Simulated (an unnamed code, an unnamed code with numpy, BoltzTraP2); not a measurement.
## RbLuS2: |S| of holes against n = N_ionised, fitted and tested on a withheld row

System: RbLuS2, 1 Rb, 1 Lu and 2 S in the cell, space group R-3m. Cell as run: a = 7.954, b = 7.954, c = 7.954 Å, angles 29.1, 29.1, 29.1°, 4 atoms. From the study “RbLuS2: polar coupling, polarons and model mobilities”.

Method: DFT PBEsol, scalar-relativistic, plane waves, PAW (unnamed code). Settings shared by all rows: cutoff 420 eV. The relaxation-time mobilities include in-scattering, computed again from the inputs after a first pass without it. The continuum model cannot tell whether a carrier traps itself on a few atoms, as holes do in many halides and oxides. Two models stand side by side: the polaron model dresses the carrier and counts polar modes alone, while the relaxation-time model keeps the bare mass and adds acoustic and impurity scattering, so their mobilities need not agree. Hellwarth's formula also reads low where kT is well under the phonon energy, by about 3kT/2ħω. These are closed-form models on parabolic, isotropic bands, good for trends.

Parabolic valleys; elastic rates added, polar scattering with in-scattering (Rode's ladder).

The table, with one value held back:

```csv
n = N_ionised (cm⁻³),|S| of holes (μV/K)
1.000e15,1122
1.000e16,?
1.000e17,727
1.000e18,534
1.000e19,347
1.000e20,172
```

**Question.** What |S| of holes should the row at n = N_ionised = 1.000e16 cm⁻³ hold? Fit a suitable law to the other rows.

**Law.** For a non-degenerate semiconductor the Seebeck coefficient moves by (k/e) ln 10 = 198 μV/K for each decade of carriers, a straight line in log10 n. Only rows with |S| over 200 μV/K (a picked bound, near the onset of degeneracy) and past any maximum of |S| are used. In symbols, S = c0 + c1 log10 n, with |S| of holes in μV/K.

**Fit.** Least squares on 4 rows: the means are 17.25 for log10 n and 682.5 for the value; the sums about the means are Sxx = 8.75 and Sxy = -1698.5. So c1 = Sxy/Sxx = -194.11 and c0 = 682.5 − c1 × 17.25 = 4030.97.

```
n = N_ionised (cm⁻³)  log10 n  computed     fit  computed − fit
            1.000e15       15      1122  1119.3             2.7
            1.000e17       17       727   731.1            -4.1
            1.000e18       18       534   537.0            -3.0
            1.000e19       19       347   342.9             4.1
```

The slope is -194 μV/K a decade, 98 % of the non-degenerate 198.

**Prediction.** At n = N_ionised = 1.000e16 cm⁻³, log10 n = 16, so the law predicts 925.2 μV/K. The computed value is 924 μV/K, 1.2 below the prediction (0.1 % of it). The row lies between fitted rows, so this is an interpolation. The miss is smaller than the rms residual of the fit, 3.5.

Wall times in the study that this comes from, which may hold more runs than are used here (PBEsol, RbLuS2, 4 atoms), all on 2 threads of Intel Xeon Platinum 8259CL at 2.50GHz (Skylake/Cascade Lake), shared host:

| program | run | k-mesh | cutoff | dense mesh | runs | wall time |
| --- | --- | --- | --- | --- | --- | --- |
| unnamed code | SCF | 6×6×6 | 420 eV | – | 3 | 2.9 to 13 s each |
| unnamed code | relaxation of atoms | 9×9×9 | 420 eV | – | 1 | 31 s |
| unnamed code | SCF, dense-mesh levels and bands, from a saved state | 9×9×9 | 420 eV | 18×18×18 | 1 | 35 s |
| unnamed code | SCF and states at listed k-points, from a saved state | 9×9×9 | 420 eV | – | 1 | 16 s |
| BoltzTraP2 | BoltzTraP2 interpolation and integration | – | – | 18×18×18 | 1 | 11 s |
| unnamed code | relaxation of atoms and states at listed k-points | 6×6×6 | 420 eV | – | 6 | 13 to 24 s each |
| unnamed code | DFPT phonons | 9×9×9 | 420 eV | – | 1 | 10 min |

[Launcher and loader lines and one remark on files are left out of these logs.]

[Logs are printed without paths, hosts, clocks, repeated set-up lines and the standing remarks that a program may print on its own settings, such as how far it seeks lower states.]

[Hosts, paths, dates, database ids (printed as entryN), source tags and the programs' standing remarks are cut or masked in the printed files.]
